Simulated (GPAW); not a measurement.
**Optical response of Te2Pt (Moncheite)**

Aim: the dielectric function of Te2Pt (Moncheite), and the optical constants that follow from it. The cell comes from an older database entry, whose edges can differ from later determinations, mostly by under a per cent.

Method: DFT, PBE, plane-wave PAW (GPAW data sets), scalar-relativistic, RPA, optical limit, in GPAW 26.7.0.

The database entry behind the starting cell differs from later determinations by our own check (about 0.4 % short, ideal inner coordinate), so it need not match the best structure at ambient conditions.

## Step 1: The starting structure

The structure is trigonal, space group P-3m1 (No. 164). The conventional cell has a = 4.010 Å, b = 4.010 Å, c = 5.201 Å, α = 90.00°, β = 90.00°, γ = 120.00°. Nearest to Pt lie 6 Te at 2.66 Å. Nearest to Te lie 3 Pt at 2.66 Å. Farther neighbours and most contacts between anions are not listed.

## Step 2: Ground state

The self-consistent density comes first; it also tells whether there is a gap, which decides the occupations and the need for a Drude term.

This step: DFT, PBE, plane-wave PAW (GPAW data sets), scalar-relativistic, ground state (GPAW 26.7.0).

Input file gs.py:

```python
from ase import Atoms
from ase.dft.bandgap import bandgap
from gpaw import GPAW, PW, FermiDirac

atoms = Atoms(['Pt', 'Te', 'Te'],
              cell=[[4.010000000000, 0.000000000000, 0.000000000000],
                    [-2.005000000000, 3.472761869200, 0.000000000000],
                    [0.000000000000, 0.000000000000, 5.201000000000]],
              scaled_positions=[[0.000000000000, 0.000000000000, 0.000000000000],
                                [0.666666666700, 0.333333333300, 0.750000000000],
                                [0.333333333300, 0.666666666700, 0.250000000000]],
              pbc=[True, True, True])
atoms.calc = GPAW(mode=PW(500), xc='PBE', kpts={'size': (9, 9, 5), 'gamma': True},
                  occupations=FermiDirac(0.05), maxiter=150, txt='gs.txt')
print('energy (eV)', atoms.get_potential_energy())
print('Fermi level (eV)', atoms.calc.get_fermi_level())
print('valence electrons', atoms.calc.get_number_of_electrons())
print('gap (eV)', bandgap(atoms.calc, output=None)[0])
print('direct gap (eV)', bandgap(atoms.calc, direct=True, output=None)[0])
atoms.calc.write('gs.gpw')
```

Command:

```bash
$ OMP_NUM_THREADS=1 python gs.py
```

Numbers of over 12 decimals in the logs are rounded to 6 here.

Output:

```text
__  _  _
 | _ |_)|_||  |
 |__||  | ||/\| - 26.7.0

Versions:
  Python: 3.12.14
  ASE:    3.29.0
  Numpy:  2.5.5
  Scipy:  1.18.1
  Libxc:  7.0.0

Input parameters:
  mode=PW(ecut=500.0),
  kpts=MonkhorstPack(size=(9, 9, 5), gamma=True),
  maxiter=150,
  occupations=Occupations(name='fermi-dirac', width=0.05, fixmagmom=False),
  xc=XC(name='PBE')

Diagonalizing LCAO Hamiltonian
Converting LCAO to pw mode

             Te

         Te

       Pt

Atoms  # Å, Bohr magnetons
|   | symbol |         x |        y |        z |    initial magnetic moments |
| 0 |     Pt |  0.000000 | 0.000000 | 0.000000 | ( 0.0000,  0.0000,  0.0000) |
| 1 |     Te |  2.005000 | 1.157587 | 3.900750 | ( 0.0000,  0.0000,  0.0000) |
| 2 |     Te | -0.000000 | 2.315175 | 1.300250 | ( 0.0000,  0.0000,  0.0000) |

Unit cell  # Å
| periodic |         x |        y |        z |  lengths |     angles |
|      yes |  4.010000 | 0.000000 | 0.000000 | 4.010000 |  90.000000 |
|      yes | -2.005000 | 3.472762 | 0.000000 | 4.010000 |  90.000000 |
|      yes |  0.000000 | 0.000000 | 5.201000 | 5.201000 | 120.000000 |

Number of symmetries: 12
Symmetry operations  # r_c * U_cc + t_c -> r_c
|    | kind |            matrix            |
|  0 |  σ   |  1, 1, 0,  0,-1, 0,  0, 0, 1 |
|  1 |  S6  |  1, 1, 0, -1, 0, 0,  0, 0,-1 |
|  2 |  E   |  1, 0, 0,  0, 1, 0,  0, 0, 1 |
|  3 |  C2  |  1, 0, 0, -1,-1, 0,  0, 0,-1 |
|  4 |  C2  |  0, 1, 0,  1, 0, 0,  0, 0,-1 |
|  5 |  C3  |  0, 1, 0, -1,-1, 0,  0, 0, 1 |
|  6 |  S6  |  0,-1, 0,  1, 1, 0,  0, 0,-1 |
|  7 |  σ   |  0,-1, 0, -1, 0, 0,  0, 0, 1 |
|  8 |  σ   | -1, 0, 0,  1, 1, 0,  0, 0, 1 |
|  9 |  i   | -1, 0, 0,  0,-1, 0,  0, 0,-1 |
| 10 |  C3  | -1,-1, 0,  1, 0, 0,  0, 0, 1 |
| 11 |  C2  | -1,-1, 0,  0, 1, 0,  0, 0,-1 |

BZ-sampling:
  Number of BZ points: 405
  Number of IBZ points: 50

  Monkhorst-Pack size: [9, 9, 5]
  Monkhorst-Pack shift: [0, 0, 0]

K-points  # in reciprocal-cell coordinates
|     |                                coordinates |     weight |
|   0 | (  0.00000000,   0.00000000,   0.00000000) | 0.00246914 |
|   1 | (  0.00000000,   0.00000000,   0.20000000) | 0.00493827 |
|   2 | (  0.00000000,   0.00000000,   0.40000000) | 0.00493827 |
|   3 | (  0.11111111,   0.00000000,  -0.40000000) | 0.01481481 |
|   4 | (  0.11111111,   0.00000000,  -0.20000000) | 0.01481481 |
|   5 | (  0.11111111,   0.00000000,   0.00000000) | 0.01481481 |
|   6 | (  0.11111111,   0.00000000,   0.20000000) | 0.01481481 |
|   7 | (  0.11111111,   0.00000000,   0.40000000) | 0.01481481 |
|   8 | (  0.22222222,  -0.11111111,   0.00000000) | 0.01481481 |
|   9 | (  0.22222222,  -0.11111111,   0.20000000) | 0.02962963 |
| ... |                                            |            |
|  49 | (  0.44444444,   0.44444444,   0.40000000) | 0.02962963 |

Plane wave coefficients: 1861
Cutoff: 500.0 eV

Spin-components: 1 (collinear spins)
Bands:           20
Projectors:      16
Spin-degeneracy: 2
Datatype:        complex128

Parallelization:
  kpt:    1
  domain: 1
  band:   1

Density:
  Valence electrons: 28.0
  Components: 1
  Grid points: [21 21 27]
  Charge: 0.0  # |e|

Potential:
  Grid points: [21 21 27]

species:
  Pt:
    name:    Platinum
    id:
    Z:       78.0
    valence: 16
    core:    62
    charge:  0.0  # [|e|]
    compensation charges:
      type: gauss
      rc: 0.41  # [Å]
      lmax: 2
    cutoffs:
      filter: 2.26  # [Å]
      core: 2.26  # [Å]
    projectors
    | kind |    occ | energy [eV] | rcut [Å] |
    |   6s |  1.000 |      -5.628 |    1.307 |
    |   5p |  6.000 |     -56.051 |    1.371 |
    |   6p |  0.000 |      -0.845 |    1.371 |
    |   5d |  9.000 |      -6.153 |    1.307 |
    |    s |        |      21.583 |    1.307 |
    |    d |        |      21.058 |    1.307 |

    Using partial waves for Pt as LCAO basis

  Te:
    name:    Tellurium
    id:
    Z:       52.0
    valence: 6
    core:    46
    charge:  0.0  # [|e|]
    compensation charges:
      type: gauss
      rc: 0.36  # [Å]
      lmax: 2
    cutoffs:
      filter: 2.09  # [Å]
      core: 3.17  # [Å]
    projectors
    | kind |    occ | energy [eV] | rcut [Å] |
    |   5s |  2.000 |     -15.089 |    1.180 |
    |   5p |  4.000 |      -5.955 |    1.196 |
    |    s |        |      12.123 |    1.180 |
    |    p |        |      21.256 |    1.196 |
    |    d |        |       0.000 |    1.238 |

    Using partial waves for Te as LCAO basis

Reference energy: -869956.729635  # eV

eigensolver:
  PPCG
  Converge bands: occupied
  niter=2

density mixing:
  MSR1-Mixer
  Pratt-step length: 0.05
  Maximum mixing coefficient: 0.75
  Old densities: 10
  SVD Regularization: 0.005
  Good broyden scale: 1.0
  Trust region scale: 1.0
  Backstep threshold: 4.0
  History deletion threshold: 6.0
  Fourier metric: weight=20.0, sigma=0.015

occupation numbers:
  Fermi-Dirac:
    width: 0.0500  # eV

poisson solver:
  ecut: 4000.0  # eV

xc functional:
  name: PBE with 2 nearest neighbor stencil

convergence criteria:
- Maximum [total energy] change in last 3 cyles: 0.0005 eV / valence electron
- Maximum integral of absolute [dens]ity change: 0.0001 electrons / valence electron
- Maximum integral of absolute [eigenst]ate change: 4e-08 eV^2 / valence electron
maximum number of iterations: 150

SCF iterations
|iter     |      energy | eigst |  dens |
|iter:   1||  -14.394544 | +0.30 |       |
|iter:   2||  -14.256640 | -1.74 | -1.16 |
|iter:   3||  -13.950465 | -1.87 | -1.21 |
|iter:   4||  -13.921964 | -2.97 | -1.58 |
|iter:   5||  -13.918077 | -3.34 | -2.01 |
|iter:   6||  -13.918107c| -4.26 | -2.61 |
|iter:   7||  -13.918179c| -5.03 | -3.14 |
|iter:   8||  -13.918186c| -6.19 | -3.77 |
|iter:   9||  -13.918186c| -7.62c| -4.59c|

Converged in 9 steps
SCF loop duration: 32.052 s (3.561 s/step)
Energy contributions relative to reference atoms: (reference = -869956.729635)

Energy contributions:
  Kinetic:          16.579731
  Coulomb:         -16.108856
  Zero:             -0.339556
  External:          0.000000
  Xc:              -14.045997
  Entropy:          -0.007016
  Spinorbit:         0.000000
  ----------------------------
  Free energy:     -13.921694
  Extrapolated:    -13.918186

dipole moment: (-6.888148, -11.930622, -17.867959)  # |e|*Ang

Fermi level: 8.961
Eigenvalues  # (at kpt = [0.000, 0.000, 0.000])
| band index |      eig [eV] | occ [0-2] |
|          0 |       -44.800 |     2.000 |
|        ... |               |           |
|          5 |         2.035 |     2.000 |
|          6 |         2.836 |     2.000 |
|          7 |         2.836 |     2.000 |
|          8 |         4.890 |     2.000 |
|          9 |         4.890 |     2.000 |
|         10 |         6.185 |     2.000 |
|         11 |         8.355 |     2.000 |
|         12 |         8.355 |     2.000 |
|         13 |        10.092 |     0.000 |
|         14 |        10.092 |     0.000 |
|         15 |        10.291 |     0.000 |
|         16 |        11.672 |     0.000 |
|         17 |        13.367 |     0.000 |
|         18 |        14.822 |     0.000 |
|         19 |        14.822 |     0.000 |

No gap
No difference between direct/indirect transitions

--- standard output ---
energy (eV) -13.918186
Fermi level (eV) 8.960652
valence electrons 28.0
gap (eV) 0.0
direct gap (eV) 0.0
```

Wall time 34 s (1 thread of Arm Neoverse V1, shared host); peak memory 0.18 GiB.

Read-outs, printed or worked out from the files:

* energy: -13.92 eV
* Fermi energy: 8.961 eV
* electrons: 28

There are states at the Fermi level within the smearing, so the occupations stay smeared and the carriers get a Drude term.

## Step 3: Bands for the response

The response needs many more empty bands than the density does.

This step: DFT, PBE, plane-wave PAW (GPAW data sets), scalar-relativistic, bands at fixed density (GPAW 26.7.0).

Input file nscf.py:

```python
from ase.dft.bandgap import bandgap
from gpaw import GPAW, FermiDirac

calc = GPAW('gs.gpw').fixed_density(kpts={'size': (15, 15, 9), 'gamma': True}, nbands=54, convergence={'bands': 48},
                                    occupations=FermiDirac(0.05), txt='nscf.txt')
print('gap (eV)', bandgap(calc, output=None)[0])
print('direct gap (eV)', bandgap(calc, direct=True, output=None)[0])
print('top band over the Fermi level (eV)', min(calc.get_eigenvalues(kpt=k)[47] for k in range(len(calc.get_ibz_k_points()))) - calc.get_fermi_level())
calc.write('full.gpw', mode='all')
```

Command:

```bash
$ OMP_NUM_THREADS=1 python nscf.py
```

Output:

```text
Diagonalizing LCAO Hamiltonian
Converting LCAO to pw mode
convergence criteria:
- Maximum integral of absolute [eigenst]ate change: 4e-08 eV^2 / valence electron
maximum number of iterations: 150

SCF iterations
|iter     |      energy | eigst |  dens |
|iter:   1||             | +3.54 |       |
|iter:   2||             | +2.23 |       |
|iter:   3||             | +1.27 |       |
|iter:   4||             | +0.16 |       |
|iter:   5||             | -0.72 |       |
|iter:   6||             | -1.55 |       |
|iter:   7||             | -2.21 |       |
|iter:   8||             | -2.97 |       |
|iter:   9||             | -3.62 |       |
|iter:  10||             | -4.33 |       |
|iter:  11||             | -4.94 |       |
|iter:  12||             | -5.58 |       |
|iter:  13||             | -6.16 |       |
|iter:  14||             | -6.75 |       |
|iter:  15||             | -7.29 |       |
|iter:  16||             | -7.73c|       |
SCF steps: 16
  __  _  _
 | _ |_)|_||  |
 |__||  | ||/\| - 26.7.0

Versions:
  Python: 3.12.14
  ASE:    3.29.0
  Numpy:  2.5.5
  Scipy:  1.18.1
  Libxc:  7.0.0

Input parameters:
  mode=PW(ecut=500.0),
  convergence={'bands': 48},
  gpts=array([21, 21, 27]),
  kpts=MonkhorstPack(size=(15, 15, 9), gamma=True),
  maxiter=150,
  nbands=54,
  occupations=Occupations(name='fermi-dirac', width=0.05, fixmagmom=False),
  parallel={},
  xc=XC(name='PBE')

--- standard output ---
gap (eV) 0.0
direct gap (eV) 0.0
top band over the Fermi level (eV) 25.590993
```

Run time: 9.9 min. Hardware: 1 thread; peak memory 0.58 GiB.

## Step 4: Dielectric function, RPA

Local fields let the induced charge screen the field inside the cell, which as a rule lowers ε, most along directions where the density is uneven.

This step: DFT, PBE, plane-wave PAW (GPAW data sets), scalar-relativistic, RPA, optical limit (GPAW 26.7.0).

Input file df.py:

```python
from gpaw.response.df import DielectricFunction

df = DielectricFunction('full.gpw', frequencies={'type': 'nonlinear', 'domega0': 0.03, 'omega2': 8},
                        ecut=50,
                        eta=0.15,
                        nbands=48,
                        rate=0.05,
                        txt='df.txt')
for direction in ['x', 'z']:
    df.get_dielectric_function(xc='RPA', direction=direction, filename=f'df_{direction}.csv')
```

Command:

```bash
$ OMP_NUM_THREADS=1 python df.py
```

Output:

```text
Using integrator: PointIntegrator
NonLinearFrequencyDescriptor(from 0.000 to 83.625 eV, 524 points)
Nonperiodic BCs:  [False False False]
Using integrator: PointIntegrator
NonLinearFrequencyDescriptor(from 0.000 to 83.625 eV, 524 points)
Nonperiodic BCs:  [False False False]
Using integrator: PointIntegrator

Calculating chi0 body with:
    Ground state adapter containing:
    Number of spins: 1
    Number of kpoints: 2025
    Number of irreducible kpoints: 211
    Number of completely occupied states: 11
    Number of partially occupied states: 16

    Linear response parametrization:
    q_c: [0.0, 0.0, 0.0]
    Number of frequency points: 524
    Planewave cutoff: 50.0
    Number of bands: 48
    Number of planewaves: 59
    Broadening (eta): 0.15

Integrating chi0 body.

Symmetries of q_c:
    Direct symmetries (Uq -> q): 12
    Indirect symmetries (TUq -> q): 0
In total 12 allowed symmetries.

211 groups of equivalent kpoints. 89.580247% reduction.

Integral kind: spectral function

Calculating chi0 optical extensions with:
    Ground state adapter containing:
    Number of spins: 1
    Number of kpoints: 2025
    Number of irreducible kpoints: 211
    Number of completely occupied states: 11
    Number of partially occupied states: 16

    Linear response parametrization:
    Number of frequency points: 524
    Planewave cutoff: 50.0
    Number of bands: 48
    Number of planewaves: 59
    Broadening (eta): 0.15
Integrating chi0 head and wings.

Symmetries of q_c:
    Direct symmetries (Uq -> q): 12
    Indirect symmetries (TUq -> q): 0
In total 12 allowed symmetries.

211 groups of equivalent kpoints. 89.580247% reduction.

Integral kind: spectral function wings

Calculating drude chi0 with:
    Number of frequency points:524
    Plasma frequency decay rate: 0.05 eV

    Ground state adapter containing:
    Number of spins: 1
    Number of kpoints: 2025
    Number of irreducible kpoints: 211
    Number of completely occupied states: 11
    Number of partially occupied states: 16

Symmetries of q_c:
    Direct symmetries (Uq -> q): 12
    Indirect symmetries (TUq -> q): 0
In total 12 allowed symmetries.

211 groups of equivalent kpoints. 89.580247% reduction.

Integral kind: intraband
Plasma frequency:
[[4.43+0.j 0.  -0.j 0.  +0.j]
 [0.  -0.j 4.43+0.j 0.  +0.j]
 [0.  +0.j 0.  +0.j 4.09-0.j]]
```

Run time: 90 s. Hardware: 1 thread; peak memory 0.34 GiB.

Some rows of df_x.csv (energy; Re and Im without local fields; Re and Im with them):

```text
0.000000, 7910.123378, 0.000000, 7908.525343, 0.000000
0.460735, -37.169861, 42.232133, -39.113962, 41.887591
0.943989, 1.038080, 39.665334, -0.179749, 38.318916
1.451455, 5.652793, 32.742079, 4.773819, 30.986470
1.984998, -5.739517, 26.569678, -5.317121, 25.355634
2.546682, -7.142476, 16.385305, -6.759272, 15.822095
3.138794, -4.886118, 9.004805, -4.758132, 8.862259
3.763875, -1.526372, 6.968858, -1.544402, 6.780955
4.424758, -0.420059, 7.126588, -0.482057, 6.957168
5.124608, 0.015487, 6.411415, -0.147494, 6.232112
5.866977, 0.107380, 6.524438, -0.056601, 6.312218
6.655862, -1.329451, 6.344662, -1.563503, 6.054831
7.495775, -2.522289, 4.875528, -2.585400, 4.603196
8.391833, -1.537833, 3.215123, -1.604831, 2.844437
9.349861, -0.901548, 3.240695, -0.908155, 2.777030
10.376517, -1.446193, 3.065391, -1.172150, 2.707789
11.479449, -1.439100, 2.164907, -1.252229, 1.973188
12.667487, -1.177886, 1.692034, -0.903351, 1.433097
13.950874, -0.956787, 1.232806, -0.597728, 1.196868
```

Sum at mesh points, not converged in k. Im ε against photon energy; read off at these points:

| photon energy (eV) | E ∥ x | E ∥ z |
| --- | --- | --- |
| 0.5 | 40.4 | 33.0 |
| 1.0 | 36.0 | 19.8 |
| 1.5 | 31.6 | 17.4 |
| 2.0 | 25.0 | 20.0 |
| 2.5 | 16.2 | 18.1 |
| 3.0 | 10.0 | 11.5 |
| 3.5 | 7.26 | 8.08 |
| 4.0 | 6.89 | 5.81 |
| 4.5 | 6.96 | 6.91 |
| 5.0 | 6.34 | 6.16 |
| 5.5 | 6.36 | 4.79 |
| 6.0 | 6.77 | 4.62 |
| 6.5 | 6.17 | 3.99 |
| 7.0 | 5.70 | 2.96 |
| 7.5 | 4.59 | 2.69 |
| 8.0 | 3.24 | 2.90 |
| 8.5 | 2.80 | 3.06 |
| 9.0 | 2.79 | 3.07 |
| 9.5 | 2.77 | 3.44 |
| 10.0 | 3.00 | 2.89 |
| 10.5 | 2.66 | 2.61 |
| 11.0 | 2.36 | 2.46 |
| 11.5 | 1.96 | 2.16 |
| 12.0 | 1.70 | 1.91 |
| 12.5 | 1.48 | 1.60 |
| 13.0 | 1.36 | 1.52 |
| 13.5 | 1.23 | 1.39 |

(Continued in part 2 of 2.)

[Machine, clock and banner lines and Python warnings are left out of the logs.]

[Logs are printed without paths, hosts, clocks, repeated set-up lines and the standing remarks that a program may print on its own settings, such as how far it seeks lower states.]

[Hosts, paths, dates, database ids (printed as entryN), source tags and the programs' standing remarks are cut or masked in the printed files.]
